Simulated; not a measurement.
# ScS (Fm-3m): from the cell to its phonons

Task: relax ScS (Fm-3m), then find its harmonic phonons.

Program: an electronic-structure code. Level of theory: DFT PBEsol, scalar-relativistic, plane waves, PAW. Results are calculated unless marked as measured.

The database entry behind the starting cell differs from later determinations by our own check (about 0.5 % short, Sc-poor sample), so it need not match the best structure at ambient conditions.

### 1. The structure

The structure is cubic, space group Fm-3m (No. 225). Conventional cell: a = 5.166 Å, b = 5.166 Å, c = 5.166 Å, α = 90.00°, β = 90.00°, γ = 90.00°. Nearest to Sc lie 6 S at 2.58 Å. Nearest to S lie 6 Sc at 2.58 Å. Farther neighbours and most contacts between anions are not listed.

### 2. Bringing the structure to rest

Harmonic phonons are second derivatives at a point where the forces vanish, and they are wanted at zero stress, so atoms and cell are relaxed first.

input.yaml reads:

```yaml
crystal:
  lattice:
    - [0.0, 2.583, 2.583]
    - [2.583, 0.0, 2.583]
    - [2.583, 2.583, 0.0]
  atoms:
    - { symbol: Sc, position: [0.5, 0.5, 0.5] }
    - { symbol: S, position: [0.0, 0.0, 0.0] }
kpoints:
  mp_grid: { grid: [12, 12, 12] }
hamiltonian:
  xc: pbesol
scf:
  occupations: { method: gaussian, width: 0.1 }
output:
  forces: true
  stress: true
  eigenvalues: true
  write_density: true
  write_potential: true
  elf: true
  volumetric_format: npy
relax:
  adjacent_minimum: "off"
  f_tol: 0.005
  max_steps: 80
  cell: { stress_tol: 0.05 }
```

On the command line:

```console
$ dft run input.yaml --threads 4 --pin off --max-ram 7168MiB --backend cpu --events-out ev --progress --plain --runs-dir out
```

Numbers of over 12 decimals in the logs are rounded to 6 here.

What it wrote:

```text
Engine: dft, x86_64-unknown-linux-gnu
Pseudopotentials: kind: paw
Pseudopotential: Sc, paw, valence charge 11, recommended cutoff 420 eV (normal), Sc.paw
Pseudopotential: S, paw, valence charge 6, recommended cutoff 420 eV (normal), S.paw
Functional definition: PBEsol
  exchange = pbesol_x
  correlation = pbesol_c
Crystal: 2 atoms, lattice volume = 34.467 Å³
Basis set: ecut = 420 eV, 645 PW (Γ), exchange–correlation on 50×50×50 points (8 copies of the dense FFT grid, shifted against one another)
Bands: 13, of which v1, the nominal top of the filled ones, is band 9 counted from 1 (8 counted from 0)
Symmetry: 48 space group operations
Space group: Fm-3m (ITA 225), of the structure as read, at distance tolerance 3.3e-5 Å
k-points: 72 of 1728
Non-local potential: Sc, projectors of the file, l = 0: 3, l = 1: 2, l = 2: 3, l = 3: 1
Non-local potential: S, projectors of the file, l = 0: 2, l = 1: 2, l = 2: 2
PAW form: soft (Blöchl's): semilocal exchange-correlation on the pseudo side does not see the compensation charge
PAW frozen core: Sc, regenerated for the run's functional, and the local potential with it (the file was generated under x = pbe(κ = 0.804, μ = 0.219515), c = pbe(β = 0.066725))
PAW frozen core: S, regenerated for the run's functional, and the local potential with it (the file was generated under x = pbe(κ = 0.804, μ = 0.219515), c = pbe(β = 0.066725))
PAW one-centre angular grid: Sc, 590 points (default); XC on 64 Gauss nodes
PAW one-centre angular grid: S, 110 points (default); XC on 64 Gauss nodes
Initial density: superposition of atomic densities (neutral atoms: chi_scale 0, normalization atom), corrected by the library's trained network
Initial wavefunctions: pseudopotential atomic-orbital guess
Functional: x = pbesol(κ = 0.804, μ = 0.123457), c = pbesol(β = 0.046)
SCF iter   1: F=—  HF=-3000.287999 eV  |F-HF|=—  |Δ(HF+E_count)|=         —  Δρ=4.28e-3  dr2=8.24e-3  ethr=1.77e-3  ⟨swp⟩=6.0  Hψ=11119  notcnv=0
automatic band count: the SCF goes on with 17 bands, as 13 were too few: the levels above may hold too much charge
preconditioner: auto → none  [insulator: Δε(μ)=0.099 eV  Ē_g=11.312 eV  σ=0.100 eV  W_gap=0.52  n_scr=8 (ndim 8)  ℏωp=19.0 eV  f_vac=0.000  D(μ)=0.58/eV (n_scr^D=0)  ε∞_Penn≈3.8]
SCF iter   2: F=—  HF=-3000.284847 eV  |F-HF|=—  |Δ(HF+E_count)|=   3.15e-3  Δρ=1.87e-3  dr2=1.68e-3  ethr=4.85e-5  ⟨swp⟩=1.8  Hψ=2039  notcnv=0
SCF iter   3: F=—  HF=-3000.284519 eV  |F-HF|=—  |Δ(HF+E_count)|=   3.28e-4  Δρ=3.20e-4  dr2=2.81e-5  ethr=9.88e-6  ⟨swp⟩=2.0  Hψ=1282  notcnv=0
SCF iter   4: F=—  HF=-3000.284500 eV  |F-HF|=—  |Δ(HF+E_count)|=   1.91e-5  Δρ=9.55e-5  dr2=4.80e-6  ethr=1.65e-7  ⟨swp⟩=2.1  Hψ=1559  notcnv=0
iter 5 did not close the SCF: its close was put off for the readings that it lacked (scf_convergence_deferred on its scf_iter line)
SCF iter   5: F=-3000.284499 eV  HF=-3000.284499 eV  |F-HF|=2.54e-8  |Δ(HF+E_count)|=   1.42e-6  Δρ=8.81e-6  dr2=3.76e-8  ethr=2.82e-8  ⟨swp⟩=2.0  Hψ=1255  notcnv=0
SCF iter   6: F=-3000.284499 eV  HF=-3000.284499 eV  |F-HF|=2.01e-10  |Δ(HF+E_count)|=   7.49e-9  Δρ=9.34e-7  dr2=3.10e-10  ethr=2.21e-10  ⟨swp⟩=8.1  Hψ=6693  notcnv=0
SCF 1 converged in 6 iterations: F = -3000.284499 eV  dr2 = 3.10e-10
  greatest PAW one-centre occupation: 0.998 electrons in one spin orbital (limit 2), on the Sc atom at site 0 (counted from 0), in its partial waves of l = 0
relax step   1: F+E_penalty+E_count = -3000.28449862 eV  Δ(F+E_penalty+E_count) = +0.000e0 eV  max|allowed force component| = 2.048e-29 eV/Å  Δτ_max = 0.0000 Å  P = -1.233 GPa  Ω = 34.467 Å³  (6 SCF iters, dr2 threshold 1.00e-7 eV, accepted)
Crystal: 2 atoms, lattice volume = 34.038 Å³
Bands: 17, of which v1, the nominal top of the filled ones, is band 9 counted from 1 (8 counted from 0)
Initial density: handed on by an earlier stage of this run
Initial wavefunctions: those handed on with the density
iter 1 solved again at ethr=2.15e-7 eV; its pass at ethr=3.10e-3 eV (dr2=3.66e-5 eV) is discarded
SCF iter   1: F=—  HF=-3000.286069 eV  |F-HF|=—  |Δ(HF+E_count)|=         —  Δρ=3.02e-4  dr2=4.25e-5  ethr=2.15e-7  ⟨swp⟩=2.0  Hψ=6943  notcnv=0
preconditioner: auto → none  [insulator: Δε(μ)=0.102 eV  Ē_g=11.418 eV  σ=0.100 eV  W_gap=0.53  n_scr=8 (ndim 8)  ℏωp=19.1 eV  f_vac=0.000  D(μ)=0.56/eV (n_scr^D=0)  ε∞_Penn≈3.8]
SCF iter   2: F=—  HF=-3000.286046 eV  |F-HF|=—  |Δ(HF+E_count)|=   2.34e-5  Δρ=1.40e-4  dr2=8.99e-6  ethr=2.15e-7  ⟨swp⟩=1.1  Hψ=1242  notcnv=0
iter 3 did not close the SCF: its close was put off for the readings that it lacked (scf_convergence_deferred on its scf_iter line)
SCF iter   3: F=-3000.286044 eV  HF=-3000.286044 eV  |F-HF|=2.76e-8  |Δ(HF+E_count)|=   1.66e-6  Δρ=1.19e-5  dr2=6.05e-8  ethr=5.29e-8  ⟨swp⟩=1.2  Hψ=1250  notcnv=0
iter 4 did not close the SCF: its close was put off for the readings that it lacked (scf_convergence_deferred on its scf_iter line)
SCF iter   4: F=-3000.286044 eV  HF=-3000.286044 eV  |F-HF|=5.00e-11  |Δ(HF+E_count)|=  8.85e-10  Δρ=2.48e-6  dr2=8.48e-10  ethr=3.56e-10  ⟨swp⟩=2.6  Hψ=1813  notcnv=0
iter 5 did not close the SCF: its close was put off for the readings that it lacked (scf_convergence_deferred on its scf_iter line)
SCF iter   5: F=-3000.286044 eV  HF=-3000.286044 eV  |F-HF|=8.64e-12  |Δ(HF+E_count)|=  1.66e-10  Δρ=2.29e-7  dr2=1.24e-11  ethr=4.99e-12  ⟨swp⟩=1.3  Hψ=1362  notcnv=0
SCF iter   6: F=-3000.286044 eV  HF=-3000.286044 eV  |F-HF|=0.00e0  |Δ(HF+E_count)|=  5.46e-12  Δρ=3.89e-8  dr2=1.58e-13  ethr=1.00e-12  ⟨swp⟩=4.0  Hψ=4169  notcnv=0
SCF 2 converged in 6 iterations: F = -3000.286044 eV  dr2 = 1.58e-13
relax step   2: F+E_penalty+E_count = -3000.28604446 eV  Δ(F+E_penalty+E_count) = -1.546e-3 eV  max|allowed force component| = 2.054e-29 eV/Å  Δτ_max = 0.0000 Å  P = +0.119 GPa  Ω = 34.038 Å³  energy of the carried Pulay correction = +3.541e-5 eV  (6 SCF iters, dr2 threshold 2.00e-7 eV, accepted)
Crystal: 2 atoms, lattice volume = 34.076 Å³
iter 1 solved again at ethr=1.80e-9 eV; its pass at ethr=3.10e-3 eV (dr2=3.07e-7 eV) is discarded
SCF iter   1: F=—  HF=-3000.286070 eV  |F-HF|=—  |Δ(HF+E_count)|=         —  Δρ=2.66e-5  dr2=3.27e-7  ethr=1.80e-9  ⟨swp⟩=2.0  Hψ=6557  notcnv=0
preconditioner: auto → none  [insulator: Δε(μ)=0.102 eV  Ē_g=11.414 eV  σ=0.100 eV  W_gap=0.53  n_scr=8 (ndim 8)  ℏωp=19.1 eV  f_vac=0.000  D(μ)=0.56/eV (n_scr^D=0)  ε∞_Penn≈3.8]
SCF iter   2: F=—  HF=-3000.286055 eV  |F-HF|=—  |Δ(HF+E_count)|=   1.50e-5  Δρ=1.24e-5  dr2=6.94e-8  ethr=1.80e-9  ⟨swp⟩=1.2  Hψ=1257  notcnv=0
iter 3 did not close the SCF: its close was put off for the readings that it lacked (scf_convergence_deferred on its scf_iter line)
SCF iter   3: F=-3000.286055 eV  HF=-3000.286055 eV  |F-HF|=2.93e-10  |Δ(HF+E_count)|=   1.26e-8  Δρ=1.23e-6  dr2=6.06e-10  ethr=4.08e-10  ⟨swp⟩=1.2  Hψ=1247  notcnv=0
iter 4 did not close the SCF: its close was put off for the readings that it lacked (scf_convergence_deferred on its scf_iter line)
SCF iter   4: F=-3000.286055 eV  HF=-3000.286055 eV  |F-HF|=4.55e-13  |Δ(HF+E_count)|=  9.91e-11  Δρ=2.37e-7  dr2=7.94e-12  ethr=3.56e-12  ⟨swp⟩=2.8  Hψ=1845  notcnv=0
iter 5 did not close the SCF: its close was put off for the readings that it lacked (scf_convergence_deferred on its scf_iter line)
SCF iter   5: F=-3000.286055 eV  HF=-3000.286055 eV  |F-HF|=0.00e0  |Δ(HF+E_count)|=  1.82e-12  Δρ=2.28e-8  dr2=7.34e-14  ethr=1.00e-12  ⟨swp⟩=1.0  Hψ=1224  notcnv=0
iter 6 did not close the SCF: its close was put off for the readings that it lacked (scf_convergence_deferred on its scf_iter line)
SCF iter   6: F=-3000.286055 eV  HF=-3000.286055 eV  |F-HF|=0.00e0  |Δ(HF+E_count)|=  4.55e-13  Δρ=2.09e-9  dr2=8.91e-16  ethr=1.00e-12  ⟨swp⟩=1.0  Hψ=1224  notcnv=0
SCF iter   7: F=-3000.286055 eV  HF=-3000.286055 eV  |F-HF|=0.00e0  |Δ(HF+E_count)|=    0.00e0  Δρ=2.56e-10  dr2=1.88e-17  ethr=1.00e-12  ⟨swp⟩=2.0  Hψ=3347  notcnv=0
SCF 3 converged in 7 iterations: F = -3000.286055 eV  dr2 = 1.88e-17
relax step   3: F+E_penalty+E_count = -3000.28605496 eV  Δ(F+E_penalty+E_count) = -1.050e-5 eV  max|allowed force component| = 1.219e-29 eV/Å  Δτ_max = 0.0000 Å  P = -0.002 GPa  Ω = 34.076 Å³  energy of the carried Pulay correction = +3.231e-5 eV  (7 SCF iters, accepted)
Initial wavefunctions: pseudopotential atomic-orbital guess (no wavefunctions were taken with the density)
iter 1 solved again at ethr=4.86e-6 eV; its pass at ethr=3.10e-3 eV (dr2=8.27e-4 eV) is discarded
SCF iter   1: F=—  HF=-3000.286034 eV  |F-HF|=—  |Δ(HF+E_count)|=         —  Δρ=9.43e-6  dr2=3.79e-9  ethr=4.86e-6  ⟨swp⟩=2.2  Hψ=8371  notcnv=0
eigensolver tolerance schedule: the retry pair's looser diagonalisation over-reported the residual by 218269.66 of it (diagonalisation noise at an unbounded share of the residual, at the tolerance the schedule requests for it); recorded, not acted on — ethr = c·dr2/N_el stays at c = 1.0e-1
SCF iter   2: F=—  HF=-3000.286021 eV  |F-HF|=—  |Δ(HF+E_count)|=   1.30e-5  Δρ=6.55e-6  dr2=2.22e-9  ethr=2.23e-11  ⟨swp⟩=2.9  Hψ=2290  notcnv=0
SCF iter   3: F=—  HF=-3000.286021 eV  |F-HF|=—  |Δ(HF+E_count)|=  9.50e-10  Δρ=1.67e-6  dr2=1.75e-10  ethr=1.31e-11  ⟨swp⟩=2.0  Hψ=1622  notcnv=0
iter 4 did not close the SCF: its close was put off for the readings that it lacked (scf_convergence_deferred on its scf_iter line)
SCF iter   4: F=-3000.286021 eV  HF=-3000.286021 eV  |F-HF|=1.09e-11  |Δ(HF+E_count)|=  1.41e-10  Δρ=4.52e-7  dr2=1.86e-11  ethr=1.03e-12  ⟨swp⟩=2.1  Hψ=1782  notcnv=0
iter 5 did not close the SCF: its close was put off for the readings that it lacked (scf_convergence_deferred on its scf_iter line)
SCF iter   5: F=-3000.286021 eV  HF=-3000.286021 eV  |F-HF|=3.18e-12  |Δ(HF+E_count)|=  4.55e-12  Δρ=2.10e-7  dr2=4.14e-12  ethr=1.00e-12  ⟨swp⟩=1.0  Hψ=1224  notcnv=0
iter 6 did not close the SCF: its close was put off for the readings that it lacked (scf_convergence_deferred on its scf_iter line)
SCF iter   6: F=-3000.286021 eV  HF=-3000.286021 eV  |F-HF|=9.09e-13  |Δ(HF+E_count)|=  1.82e-12  Δρ=7.62e-8  dr2=5.18e-13  ethr=1.00e-12  ⟨swp⟩=1.0  Hψ=1224  notcnv=0
iter 7 did not close the SCF: its close was put off for the readings that it lacked (scf_convergence_deferred on its scf_iter line)
SCF iter   7: F=-3000.286021 eV  HF=-3000.286021 eV  |F-HF|=9.09e-13  |Δ(HF+E_count)|=  9.09e-13  Δρ=1.37e-8  dr2=1.74e-14  ethr=1.00e-12  ⟨swp⟩=1.0  Hψ=1224  notcnv=0
SCF iter   8: F=-3000.286021 eV  HF=-3000.286021 eV  |F-HF|=4.55e-13  |Δ(HF+E_count)|=  4.55e-13  Δρ=3.29e-9  dr2=8.93e-16  ethr=1.00e-12  ⟨swp⟩=2.0  Hψ=3357  notcnv=0
SCF 4 converged in 8 iterations: F = -3000.286021 eV  dr2 = 8.93e-16
relax step   4: F+E_penalty+E_count = -3000.28602121 eV  Δ(F+E_penalty+E_count) = +3.375e-5 eV  max|allowed force component| = 1.851e-29 eV/Å  Δτ_max = 0.0000 Å  P = -0.002 GPa  Ω = 34.076 Å³  stress off target by 2.06e-3 GPa  SCF on the basis re-selected at this cell (its energy is not comparable with the rows above)  (8 SCF iters)
basis re-selected at this cell: Δ(F+E_penalty+E_count) = +3.375e-5 eV, ΔP = +0.000 GPa vs the last step (what re-selecting the basis moved, of the pressure what is left beyond the Pulay correction that the steps carried, after the strain that the cell walked since its last selection, with what the two solves' SCF thresholds leave and, on support functions, any second-order correction that the steps lacked; it is no m [...]
SCF converged after 8 iterations
Free energy (F): -3000.286021 eV
Harris-Foulkes:  -3000.286021 eV  (|F-HF|=4.55e-13)
Internal energy: -3000.283208 eV  (E = F + TS)
E sigma→0 (E₀):  -3000.284615 eV
Entropy (-TS):   -0.002813 eV (-1.406 meV/atom)
Fermi energy:    12.524366 eV
--- Per-component energies (eV) ---
  E_band       = -121.729597
  E_kinetic    = 373.737345
  E_local      = -851.578633  (includes V_loc(G=0)·N_el)
  E_nonlocal   = 111.920415
  E_hartree    = 292.856432
  E_xc         = -202.641888
  E_vxc        = -220.194741  (∫ρ·V_xc dr)
  E_paw        = -1516.487149  (= ΣΔE_a)
  E_vpaw       = -121.326861  (= ΣTr[D̂ρ^β])
  E_aug_tail   = 0.000013  (compensation charges beyond the density's cutoff)
  E_ewald      = -1208.280719
  E_core_change = 0.190974  (= ΣΔE_core)
  E_smearing   = -0.002813  (= −TS)
  E_closure    = 0.000000  (closes the sum)
  Σ components = -3000.286021   (vs F -3000.286021, Δ=0.00e0)
--- Forces (eV/Å), atoms counted from 1 ---
  atom   1  Sc     0.00000000    -0.00000000    -0.00000000
  atom   2  S     -0.00000000     0.00000000    -0.00000000
  max |Σ_I F_I| component: 3.45e-29 eV/Å
--- Stress (GPa, compression-positive) ---
       -0.002064      -0.000000      -0.000000
       -0.000000      -0.002064      -0.000000
       -0.000000      -0.000000      -0.002064
  P = ⅓ Tr σ = -0.0021 GPa (-0.021 kbar)
--- Band table (eV; the first three rows and the last of 72) ---
  k-point 0: bands = [... 5 lower, 9.5863, 9.5863, 9.5863, 12.1719, 12.1719, 12.1719, 12.6975, 12.6975, ... 4 higher]
  k-point 1: bands = [... 5 lower, 9.0713, 9.3237, 9.3237, 12.3053, 12.3053, 12.3319, 13.0405, 13.0405, ... 4 higher]
  k-point 2: bands = [... 5 lower, 7.9993, 8.7883, 8.7883, 12.5793, 12.6196, 12.6196, 13.8818, 13.8818, ... 4 higher]
  k-point 71: bands = [... 5 lower, 6.7143, 6.7143, 7.0744, 13.3312, 13.3312, 14.4956, 14.9128, 14.9558, ... 4 higher]
--- Relaxed structure (3 steps of the walk, 3 accepted, 1 SCFs on fresh bases) ---
  F+E_penalty+E_count = -3000.28602121 eV   max|allowed force component| = 1.851e-29 eV/Å   (the final SCF, on the basis selected at the relaxed cell)
  cell:  # Å, volume = 34.0755 Å³
    - [0, 2.573184, 2.573184]
    - [2.573184, 0, 2.573184]
    - [2.573184, 2.573184, 0]
  atoms:
    - { symbol: Sc, position: [0.5, 0.5, 0.5] }
    - { symbol: S, position: [0, 0, 0] }
```

Wall time 2.4 s (4 threads of Intel Xeon Platinum 8375C at 2.90GHz (Ice Lake), shared host); peak memory 0.41 GiB; 8 s of CPU time.

This run has no spin polarisation although its electron count is odd.

The steps of the relaxation:

| step | energy less that of the first step (eV) | largest force component (eV/Å) | pressure (GPa) | volume (Å³) |
| --- | --- | --- | --- | --- |
| 1 | 0.0000 | 0.0000 | -1.23 | 34.47 |
| 2 | -0.0015 | 0.0000 | 0.12 | 34.04 |
| 3 | -0.0016 | 0.0000 | 0.00 | 34.08 |
| 4* | -0.0015 | 0.0000 | 0.00 | 34.08 |

Relaxation steps marked * repeat the geometry before them on a plane-wave basis chosen anew for their cell, so energy and pressure can jump there.

Forces are held to the 48 operations that the run works with; a distortion that breaks them can't arise in this run.

| conventional cell, symmetrised | before | after | change |
| --- | --- | --- | --- |
| a (Å) | 5.166 | 5.146 | -0.4 % |
| b (Å) | 5.166 | 5.146 | -0.4 % |
| c (Å) | 5.166 | 5.146 | -0.4 % |
| volume (Å³/atom) | 17.23 | 17.04 | -1.1 % |

Final coordinates:

```xyz
2
Lattice="0.0000 2.5732 2.5732 2.5732 0.0000 2.5732 2.5732 2.5732 0.0000" Properties=species:S:1:pos:R:3 pbc="T T T"
Sc    2.5732    2.5732    2.5732
S     0.0000    0.0000    0.0000
```

This step gave:

* pressure: -0.002064 GPa
* volume per atom: 17.04 Å³
* gap on the k-mesh: 0 eV

Valence density in the ac plane of the conventional cell at fractional y = 0.000, with atoms of Sc and S within 0.2 Å of it. It is the smooth field of the valence electrons, not physical close to the nuclei.

Ten even steps from '_' (0.1 e/Å³) to '@' (7.1 e/Å³), each cell a mean:
```
__..______--##@@++..____....
....________----..________..
____________________________
____________________________
..________________________..
**--______........______..++
@@**..____..____..______--@@
@@++..____....__..______--##
--..________......________--
____________________________
____________________________
____________....____________
....______..++**--______....
__..______--@@@@**..____..__
```
Columns run along a (5.1 Å), rows up along c (5.1 Å), edges of the conventional cell, whose origin can differ from the input's. Atoms in or near the plane, at fractional coordinates: Sc at (0.50, 0.00), Sc at (0.00, 0.50), S at (0.00, 0.00), S at (0.50, 0.50).

Electrostatic potential energy in the ac plane of the conventional cell at fractional y = 0.000, with atoms of Sc and S within 0.2 Å of it. With pseudopotentials it is smooth inside the atoms' cores, unlike the true potential.

Values in eV, 14 rows by 14 columns, each cell a mean:
```
-23 -25  -2   8   2 -19 -48 -53 -33  -6   7   5 -17 -25
-20  -9   7  11   7  -5 -19 -24 -11   2  10  10  -1 -17
  4   8  11  12  11   7   2   0   4   9  12  12  10   5
  6   9  11  13  12  11   8   8  10  12  13  12  10   7
 -8  -1   7  11  11   7  -2  -5   3  10  12   9   2  -6
-39 -21  -1   9   8  -9 -25 -26 -18   3  10   4 -11 -33
-56 -39  -8   6   4 -20 -23 -18 -26  -5   8   0 -24 -53
-53 -33  -6   7   5 -17 -25 -23 -25  -2   8   2 -19 -48
-24 -11   2  10  10  -1 -17 -20  -9   7  11   7  -5 -19
  0   4   9  12  12  10   5   4   8  11  12  11   7   2
  8  10  12  13  12  10   7   6   9  11  13  12  11   8
 -5   3  10  12   9   2  -6  -8  -1   7  11  11   7  -2
-26 -18   3  10   4 -11 -33 -39 -21  -1   9   8  -9 -25
-18 -26  -5   8   0 -24 -53 -56 -39  -8   6   4 -20 -23
```
Columns run along a (5.1 Å; values clipped at the 3rd and 97th percentile), rows up along c (5.1 Å), edges of the conventional cell, whose origin can differ from the input's. Atoms in or near the plane, at fractional coordinates: Sc at (0.50, 0.00), Sc at (0.00, 0.50), S at (0.00, 0.00), S at (0.50, 0.50).

ELF in the ac plane of the conventional cell at fractional y = 0.000, with atoms of Sc and S within 0.2 Å of it. It is the smooth field of the valence electrons, not physical close to the nuclei.

Ten even steps from '_' (0.10) to '@' (0.82), each cell a mean:
```
::##@@++..****==##--::%%@@==
@@@@@@==__--**##++__..##@@@@
%%%%**::____....____..==##%%
::....__::==++++==--......::
==::__..**@@@@@@@@%%--____--
####::..%%@@##**@@@@==__++##
::##==::%%@@::__**@@++..##==
==##--::%%@@==::##@@++..****
##++__..##@@@@@@@@@@==__--**
..____..==##%%%%%%**::____..
++==--......::::....__::==++
@@@@%%--____--==::__..**@@@@
**@@@@==__++######::..%%@@##
__**@@++..##==::##==::%%@@::
```
Columns run along a (5.1 Å), rows up along c (5.1 Å), edges of the conventional cell, whose origin can differ from the input's. Atoms in or near the plane, at fractional coordinates: Sc at (0.50, 0.00), Sc at (0.00, 0.50), S at (0.00, 0.00), S at (0.50, 0.50).

In this step the volume went from 17.23 to 17.04 Å³/atom.

(Continued in part 2 of 3.)

[Logs are printed without paths, hosts, clocks, repeated set-up lines and the standing remarks that a program may print on its own settings, such as how far it seeks lower states.]

[Hosts, paths, dates, database ids (printed as entryN), source tags and the programs' standing remarks are cut or masked in the printed files.]
